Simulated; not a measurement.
**Charge state +2 of Mg_i (void) in SrO (Fm-3m)**

Wanted: the geometry of Mg_i (void) at charge +2 in SrO (Fm-3m), and the states that it brings. We take a cell of 54 host atoms with 1 Mg put in.

Method: plane-wave PAW DFT, r2SCAN; relaxation and single points of a defect supercell at fixed charge in a uniform background.

## 1. Set-up

The cell holds 55 atoms: 27 Sr, 27 O and 1 Mg. Cell: a = 10.947 Å, b = 10.947 Å, c = 10.947 Å, α = 60.0°, β = 60.0°, γ = 60.0°. It derives from SrO (space group Fm-3m). Nearest the centre at fractional (0.250, 0.250, 0.917): Mg55 at 0.00 Å, O26 at 2.23 Å, Sr1 at 2.23 Å, Sr11 at 2.23 Å, O20 at 2.23 Å, Sr23 at 2.23 Å, O8 at 2.23 Å, O30 at 2.23 Å. The cell carries charge +2.

Coordinates:

```xyz
55
Lattice="0.0000 7.7404 7.7404 7.7404 0.0000 7.7404 7.7404 7.7404 0.0000" Properties=species:S:1:pos:R:3 pbc="T T T"
Sr    2.5801    2.5801    2.5801
O     0.0000    0.0000    0.0000
Sr    5.1603    5.1603    2.5801
O     2.5801    2.5801    0.0000
Sr    7.7404    7.7404    2.5801
O     5.1603    5.1603    0.0000
Sr    5.1603    2.5801    5.1603
O     2.5801    0.0000    2.5801
Sr    7.7404    5.1603    5.1603
O     5.1603    2.5801    2.5801
Sr   10.3205    7.7404    5.1603
O     7.7404    5.1603    2.5801
Sr    7.7404    2.5801    7.7404
O     5.1603    0.0000    5.1603
Sr   10.3205    5.1603    7.7404
O     7.7404    2.5801    5.1603
Sr   12.9007    7.7404    7.7404
O    10.3205    5.1603    5.1603
Sr    2.5801    5.1603    5.1603
O     0.0000    2.5801    2.5801
Sr    5.1603    7.7404    5.1603
O     2.5801    5.1603    2.5801
Sr    7.7404   10.3205    5.1603
O     5.1603    7.7404    2.5801
Sr    5.1603    5.1603    7.7404
O     2.5801    2.5801    5.1603
Sr    7.7404    7.7404    7.7404
O     5.1603    5.1603    5.1603
Sr   10.3205   10.3205    7.7404
O     7.7404    7.7404    5.1603
Sr    7.7404    5.1603   10.3205
O     5.1603    2.5801    7.7404
Sr   10.3205    7.7404   10.3205
O     7.7404    5.1603    7.7404
Sr   12.9007   10.3205   10.3205
O    10.3205    7.7404    7.7404
Sr    2.5801    7.7404    7.7404
O     0.0000    5.1603    5.1603
Sr    5.1603   10.3205    7.7404
O     2.5801    7.7404    5.1603
Sr    7.7404   12.9007    7.7404
O     5.1603   10.3205    5.1603
Sr    5.1603    7.7404   10.3205
O     2.5801    5.1603    7.7404
Sr    7.7404   10.3205   10.3205
O     5.1603    7.7404    7.7404
Sr   10.3205   12.9007   10.3205
O     7.7404   10.3205    7.7404
Sr    7.7404    7.7404   12.9007
O     5.1603    5.1603   10.3205
Sr   10.3205   10.3205   12.9007
O     7.7404    7.7404   10.3205
Sr   12.9007   12.9007   12.9007
O    10.3205   10.3205   10.3205
Mg    9.0305    9.0305    3.8702
```

Screening for the image-charge correction: ε∞ = 3.86, ε0 = 21.43, computed on the host (DFPT, PBEsol, on the r2SCAN cell), and a cell off the functional's own equilibrium shifts the ionic part.

The cell's shortest repeat is 10.9 Å.

## 2. Relaxing the atoms, r2SCAN

Random displacements of about 0.05 Å break the site symmetry at the start, so that the relaxation can reach a distorted minimum if there is one. Forces are taken at one point at (¼, ¼, ¼). The cell holds 2 electrons fewer than the neutral one, with a uniform background that keeps it neutral on the whole.

The input, qp2.relax/input.yaml:

```yaml
crystal:
  lattice:
    - [0.0, 2.58013597, 2.58013597]
    - [2.58013597, 0.0, 2.58013597]
    - [2.58013597, 2.58013597, 0.0]
  atoms:
    - { symbol: Sr, position: [0.5, 0.5, 0.5] }
    - { symbol: O, position: [0.0, 0.0, 0.0] }
  supercell: [3, 3, 3]
  defects: [{ interstitial: { symbol: Mg, position: [0.25, 0.25, 0.916667] } }]
total_charge: 2
basis:
  ecutwfc: 500
  xc_grid: 2
hamiltonian:
  xc: r2scan
  pseudopotentials: { kind: paw, paw: { folder: soft_1 } }
kpoints:
  mp_grid: { grid: [1, 1, 1], shift: [0.25, 0.25, 0.25] }
scf:
  occupations: { method: fixed }
  max_iter: 100
output:
  forces: true
  charged_corrections: { epsilon: 3.86, static_epsilon: 21.43 }
relax:
  f_tol: 0.02
  max_steps: 80
  random_displacement: { amplitude: 0.05, seed: 6060 }
checkpoint:
  write: "../qp2.relax.run"
  compress: false
  write_wavefunctions: true
  write_every: 100000
```

Launch:

```bash
dft run input.yaml --threads 4 --pin off --max-ram 15073MiB --backend cpu --events-out ev --progress --plain --runs-dir out
```

Numbers of over 12 decimals in the logs are rounded to 6 here.

What it wrote:

```text
[... repeated set-up lines and file paths are left out, and long positions are rounded to six places ...]
Engine: dft, aarch64-unknown-linux-gnu
Pseudopotentials: kind: paw
Pseudopotential: Sr, paw, valence charge 10, recommended cutoff 500 eV (meta_gga), soft_1/Sr.paw
Pseudopotential: O, paw, valence charge 6, recommended cutoff 500 eV (meta_gga), soft_1/O.paw
Pseudopotential: Mg, paw, valence charge 10, recommended cutoff 500 eV (meta_gga), soft_1/Mg.paw
Functional definition: r2SCAN
  parameter k0 = 0.174
  parameter k1 = 0.065
  parameter a1 = 4.9479
  exchange = r2scan_x(k0 = k0, k1 = k1, a1 = a1)
  correlation = r2scan_c
Crystal: 55 atoms, lattice volume = 927.516 Å³
Basis set: ecut = 500 eV, 23505 PW (Γ), exchange–correlation on 160×160×160 points (8 copies of the dense FFT grid, shifted against one another)
Bands: 275, of which v1, the nominal top of the filled ones, is band 220 counted from 1 (219 counted from 0)
Symmetry: 1 space group operations
k-points: 1
Non-local potential: Sr, projectors of the file, l = 0: 3, l = 1: 2, l = 2: 2
Non-local potential: O, projectors of the file, l = 0: 2, l = 1: 2, l = 2: 1
Non-local potential: Mg, projectors of the file, l = 0: 3, l = 1: 2, l = 2: 1
PAW form: soft (Blöchl's): semilocal exchange-correlation on the pseudo side does not see the compensation charge
PAW frozen core: Sr, regenerated for the run's functional (the file was generated under x = pbe(κ = 0.804, μ = 0.219515), c = pbe(β = 0.066725))
PAW frozen core: O, regenerated for the run's functional (the file was generated under x = pbe(κ = 0.804, μ = 0.219515), c = pbe(β = 0.066725))
PAW frozen core: Mg, regenerated for the run's functional (the file was generated under x = pbe(κ = 0.804, μ = 0.219515), c = pbe(β = 0.066725))
PAW one-centre angular grid: Sr, 302 points (default); XC on 160 Gauss nodes
PAW one-centre angular grid: O, 302 points (default); XC on 160 Gauss nodes
PAW one-centre angular grid: Mg, 302 points (default); XC on 224 Gauss nodes
Initial density: superposition of atomic densities (chi_scale 0.1, normalization cell, long waves kept (reshape's long-wave potential 0.15 eV rms))
Initial wavefunctions: pseudopotential atomic-orbital guess
Functional: x = r2scan, c = r2scan; τ floored in thin density (d = 2e-4 eV/Å³)
SCF iter   1: F=—  HF=-113369.223359 eV  |F-HF|=—  |Δ(HF+E_count)|=         —  Δρ=7.24e-2  dr2=4.09e1  dr2_τ=1.99e0  ethr=3.10e-3  ⟨swp⟩=11.0  Hψ=1418  notcnv=0  defer=52
preconditioner: auto → Resta (q_TF=auto, 2.409 Å⁻¹)  ε∞=3.2  [insulator: Δε(μ)=2.421 eV  Ē_g=15.969 eV  n_scr=228 (ndim 8)  ℏωp=23.7 eV  f_vac=0.000  ε∞_Penn≈3.2]
SCF iter   2: F=—  HF=-113368.007487 eV  |F-HF|=—  |Δ(HF+E_count)|=    1.22e0  Δρ=3.07e-2  dr2=1.09e1  dr2_τ=1.28e0  ethr=3.10e-3  ⟨swp⟩=3.0  Hψ=490  notcnv=0  defer=52
SCF iter   3: F=—  HF=-113367.788680 eV  |F-HF|=—  |Δ(HF+E_count)|=   2.19e-1  Δρ=1.63e-2  dr2=2.61e0  dr2_τ=1.59e-1  ethr=2.49e-3  ⟨swp⟩=2.0  Hψ=415  notcnv=0  defer=52
SCF iter   4: F=—  HF=-113368.509652 eV  |F-HF|=—  |Δ(HF+E_count)|=   7.21e-1  Δρ=5.00e-3  dr2=2.64e-1  dr2_τ=1.69e-2  ethr=5.93e-4  ⟨swp⟩=5.0  Hψ=441  notcnv=0  defer=53
SCF iter   5: F=—  HF=-113368.548912 eV  |F-HF|=—  |Δ(HF+E_count)|=   3.93e-2  Δρ=1.74e-3  dr2=2.50e-2  dr2_τ=2.37e-3  ethr=5.99e-5  ⟨swp⟩=6.0  Hψ=521  notcnv=0  defer=53
SCF iter   6: F=—  HF=-113368.546712 eV  |F-HF|=—  |Δ(HF+E_count)|=   2.20e-3  Δρ=4.91e-4  dr2=1.73e-3  dr2_τ=2.32e-4  ethr=5.67e-6  ⟨swp⟩=3.0  Hψ=416  notcnv=0  defer=53
SCF iter   7: F=—  HF=-113368.548988 eV  |F-HF|=—  |Δ(HF+E_count)|=   2.28e-3  Δρ=1.12e-4  dr2=7.66e-5  dr2_τ=1.16e-5  ethr=3.94e-7  ⟨swp⟩=2.0  Hψ=485  notcnv=0  defer=53
SCF iter   8: F=—  HF=-113368.549035 eV  |F-HF|=—  |Δ(HF+E_count)|=   4.74e-5  Δρ=5.74e-5  dr2=2.46e-5  dr2_τ=2.78e-6  ethr=2.27e-9  ⟨swp⟩=6.0  Hψ=1155  notcnv=0
SCF iter   9: F=-113368.549032 eV  HF=-113368.549032 eV  |F-HF|=1.10e-7  |Δ(HF+E_count)|=   3.04e-6  Δρ=1.10e-5  dr2=7.29e-7  dr2_τ=1.31e-7  ethr=2.27e-9  ⟨swp⟩=5.0  Hψ=981  notcnv=0
SCF 1 converged in 9 iterations: F = -113368.549032 eV  dr2 = 7.29e-7
  greatest PAW one-centre occupation: 1.000 electrons in one spin orbital (limit 2), on the Mg atom at site 54 (counted from 0), in its partial waves of l = 0
relax step   1: F+E_penalty+E_count = -113368.54903202 eV  Δ(F+E_penalty+E_count) = +0.000e0 eV  max|allowed force component| = 4.886e0 eV/Å  Δτ_max = 0.0000 Å  (9 SCF iters, dr2 threshold 1.00e-5 eV, accepted)
[... the SCF cycles and remarks between the steps are left out from here to the last step ...]
relax step   2: F+E_penalty+E_count = -113373.53949904 eV  Δ(F+E_penalty+E_count) = -4.990e0 eV  max|allowed force component| = 2.016e0 eV/Å  Δτ_max = 0.1949 Å  (6 SCF iters, dr2 threshold 1.00e-4 eV, accepted)
relax step   3: F+E_penalty+E_count = -113375.20417351 eV  Δ(F+E_penalty+E_count) = -1.665e0 eV  max|allowed force component| = 3.839e-1 eV/Å  Δτ_max = 0.1993 Å  (7 SCF iters, dr2 threshold 1.00e-4 eV, accepted)
relax step   4: F+E_penalty+E_count = -113375.35133876 eV  Δ(F+E_penalty+E_count) = -1.472e-1 eV  max|allowed force component| = 1.622e-2 eV/Å  Δτ_max = 0.0601 Å  (7 SCF iters, dr2 threshold 9.21e-6 eV, accepted)
iter 1 solved again at ethr=6.57e-10 eV; its pass at ethr=3.10e-3 eV (dr2=2.89e-6 eV) is discarded
SCF iter   1: F=—  HF=-113375.351340 eV  |F-HF|=—  |Δ(HF+E_count)|=         —  Δρ=1.96e-5  dr2=2.89e-6  dr2_τ=3.37e-7  ethr=6.57e-10  ⟨swp⟩=1.0  Hψ=694  notcnv=0  defer=52
SCF iter   2: F=—  HF=-113375.351340 eV  |F-HF|=—  |Δ(HF+E_count)|=   2.17e-7  Δρ=7.23e-6  dr2=3.88e-7  dr2_τ=1.01e-7  ethr=6.57e-10  ⟨swp⟩=2.0  Hψ=416  notcnv=0  defer=52
SCF iter   3: F=—  HF=-113375.351340 eV  |F-HF|=—  |Δ(HF+E_count)|=   4.43e-8  Δρ=3.67e-6  dr2=1.13e-7  dr2_τ=7.43e-9  ethr=2.27e-11  ⟨swp⟩=4.0  Hψ=935  notcnv=0
SCF iter   4: F=-113375.351340 eV  HF=-113375.351340 eV  |F-HF|=1.40e-9  |Δ(HF+E_count)|=   7.41e-8  Δρ=9.02e-7  dr2=7.91e-9  dr2_τ=6.64e-10  ethr=2.27e-11  ⟨swp⟩=4.0  Hψ=797  notcnv=0
SCF 5 converged in 4 iterations: F = -113375.351340 eV  dr2 = 7.91e-9
relax step   5: F+E_penalty+E_count = -113375.35134032 eV  Δ(F+E_penalty+E_count) = -1.556e-6 eV  max|allowed force component| = 1.624e-2 eV/Å  Δτ_max = 0.0000 Å  (4 SCF iters, accepted)
NSCF: frozen V_eff on 1 k-points
the band table was solved once a step of the walk had ended and its energy, with any forces and stress, was formed, with the checks that follow a solve (1452 applications of the Hamiltonian). They found nothing against the state; [...]
iter 1 solved again at ethr=1.82e-12 eV; its pass at ethr=3.10e-3 eV (dr2=8.01e-9 eV) is discarded
SCF iter   1: F=—  HF=-113375.351340 eV  |F-HF|=—  |Δ(HF+E_count)|=         —  Δρ=8.99e-7  dr2=7.86e-9  dr2_τ=6.55e-10  ethr=1.82e-12  ⟨swp⟩=2.0  Hψ=943  notcnv=0
SCF iter   2: F=-113375.351340 eV  HF=-113375.351340 eV  |F-HF|=4.66e-10  |Δ(HF+E_count)|=  4.66e-10  Δρ=4.38e-7  dr2=2.16e-9  dr2_τ=1.87e-10  ethr=1.79e-12  ⟨swp⟩=3.0  Hψ=580  notcnv=0
SCF 6 converged in 2 iterations: F = -113375.351340 eV  dr2 = 2.16e-9
NSCF: frozen V_eff on 1 k-points
the band table was solved once a step of the walk had ended and its energy, with any forces and stress, was formed, with the checks that follow a solve (973 applications of the Hamiltonian). They found nothing against the state; [...]
SCF converged after 2 iterations
Free energy (F): -113375.351340 eV
Harris-Foulkes:  -113375.351340 eV  (|F-HF|=4.66e-10)
Internal energy: -113375.351340 eV  (E = F + TS)
E sigma→0 (E₀):  -113375.351340 eV
Fermi energy:    7.628081 eV
--- Per-component energies (eV) ---
  E_band       = -2188.956060
  E_kinetic    = 11008.683574
  E_local      = -25914.675439  (includes V_loc(G=0)·N_el)
  E_nonlocal   = 7864.385551
  E_hartree    = 7161.333044
  E_xc         = -6440.958044
  E_vxc        = -7465.548285  (∫ρ·V_xc dr)
  E_paw        = -77962.692135  (= ΣΔE_a)
  E_vpaw       = -2432.696655  (= ΣTr[D̂ρ^β])
  E_aug_tail   = 0.007378  (compensation charges beyond the density's cutoff)
  E_vtau       = 428.221395  (kinetic-family band-sum trace: ∫τ·v_τ [+ j·A + Jᵃ·Aᵃ] dr)
  E_ewald      = -29086.603673
  E_core_change = -4.831596  (= ΣΔE_core)
  E_smearing   = -0.000000  (= −TS)
  E_closure    = -0.000000  (closes the sum)
  E_deformation_potential = 37.686650  (in the stress; not in F)
  Σ components = -113375.351340   (vs F -113375.351340, Δ=0.00e0)
--- Forces (eV/Å), atoms counted from 1 ---
  atom   1  Sr    -0.00655230    -0.01073927     0.00777560
  atom   2  O      0.00022927     0.00002816    -0.00582383
  [... 2 atoms left out ...]
  atom   5  Sr     0.00984894     0.00594019     0.00956635
  [... 2 atoms left out ...]
  atom   8  O      0.00216500     0.00083456    -0.00207988
  [... 1 atom left out ...]
  atom  10  O      0.00733446    -0.00075081    -0.00311760
  atom  11  Sr    -0.00717640     0.00666079    -0.01135239
  [... 8 atoms left out ...]
  atom  20  O     -0.00021766     0.00042615    -0.00412600
  [... 2 atoms left out ...]
  atom  23  Sr     0.01319620    -0.01005195    -0.00398368
  [... 2 atoms left out ...]
  atom  26  O     -0.00093882     0.00034586    -0.00050772
  [... 3 atoms left out ...]
  atom  30  O      0.00007196    -0.00000940     0.00296724
  [... 24 atoms left out ...]
  atom  55  Mg    -0.00312011     0.00581839    -0.00494271
  max |Σ_I F_I| component: 8.24e-3 eV/Å
--- Charged-cell corrections in eV (Makov–Payne, q = +2.000 e, ε = 21.430) ---
  F (periodic)     = -113375.351340  (uncorrected; the corrections below are reported, never added to it)
  E_corr1          = +0.398008  (monopole, q²α_M/2εL)
  F Makov-Payne    = -113374.953332  (F + E_corr1; no measured alignment; for a localised charge, not one spread in a band: unchecked)
  no potential alignment in this run, which stands beside a crystal: run the host's input off dft write-host-input, and read the two finished runs by dft place-levels (neither reads a slab, a wire or a sheet, whose cell leaves a vacuum)
--- Band table (eV) ---
  k-point 0: bands = ["-68.2185", "-33.3523", "-33.3515", "-33.3507", [... 267 left out ...] "15.7498", "15.8021", "15.8030", "16.0577"]
--- Relaxed structure (5 steps of the walk, 5 accepted, 0 SCFs on fresh bases) ---
  F+E_penalty+E_count = -113375.35134032 eV   max|allowed force component| = 1.624e-2 eV/Å
  atoms:
    - { symbol: Sr, position: [0.153274, 0.152531, 0.208815] }
    - { symbol: O, position: [-0.001887, -0.002427, 0.001959] }
    [... 2 atoms left out ...]
    - { symbol: Sr, position: [0.153120, 0.152319, 0.820581] }
    [... 2 atoms left out ...]
    - { symbol: O, position: [0.029366, 0.323491, -0.008959] }
    [... 1 atom left out ...]
    - { symbol: O, position: [-0.001722, 0.333981, 0.337352] }
    - { symbol: Sr, position: [0.153130, 0.541313, 0.820392] }
    [... 8 atoms left out ...]
    - { symbol: O, position: [0.324022, 0.029007, -0.008987] }
    [... 2 atoms left out ...]
    - { symbol: Sr, position: [0.541762, 0.152356, 0.820469] }
    [... 2 atoms left out ...]
    - { symbol: O, position: [0.323894, 0.323495, -0.008971] }
    [... 3 atoms left out ...]
    - { symbol: O, position: [0.323979, 0.323482, 0.696349] }
    [... 24 atoms left out ...]
    - { symbol: Mg, position: [0.250268, 0.249997, 0.917203] }
```

Elapsed: 2.1 min, on 4 threads of Arm Neoverse V1, shared host; peak memory 2.3 GiB.

Relaxation path:

| step | energy less that of the first step (eV) | largest force component (eV/Å) |
| --- | --- | --- |
| 1 | 0.0000 | 4.8858 |
| 2 | -4.9905 | 2.0163 |
| 3 | -6.6551 | 0.3839 |
| 4 | -6.8023 | 0.0162 |
| 5 | -6.8023 | 0.0162 |

The atoms that moved most (Å, from the sites as typed, ahead of the random displacement, the mean shift of all atoms taken out):

| atom | dx | dy | dz | length |
| --- | --- | --- | --- | --- |
| Sr11 | 0.215 | -0.214 | 0.215 | 0.372 |
| Sr23 | -0.215 | 0.215 | 0.213 | 0.371 |
| Sr5 | -0.214 | -0.212 | -0.216 | 0.371 |
| Sr1 | 0.212 | 0.214 | -0.213 | 0.369 |
| O20 | 0.150 | -0.151 | 0.153 | 0.262 |
| O8 | -0.150 | 0.149 | 0.151 | 0.260 |
| O26 | -0.150 | -0.151 | -0.149 | 0.260 |
| O30 | 0.149 | 0.148 | -0.148 | 0.257 |

The largest force component ends at 0.0162 eV/Å, within the tolerance of 0.02 eV/Å. The energy fell by 6.80 eV, counted from the randomly displaced start.

Neighbours of Mg55 at the end:

| atom | distance (Å) |
| --- | --- |
| O30 | 1.974 |
| O8 | 1.974 |
| O26 | 1.975 |
| O20 | 1.975 |
| Sr11 | 2.604 |
| Sr5 | 2.605 |
| Sr23 | 2.605 |
| Sr1 | 2.606 |

(Continued in part 2 of 2.)

[Logs are printed without paths, hosts, clocks, repeated set-up lines and the standing remarks that a program may print on its own settings, such as how far it seeks lower states.]

[Hosts, paths, dates, database ids (printed as entryN), source tags and the programs' standing remarks are cut or masked in the printed files.]

[A defect's name tells the site on which it was built; relaxed atoms can leave that site.]

[For some hosts the program warned that the k-mesh of the response run may be too coarse for force constants and the static dielectric constant; such warnings are not shown here.]
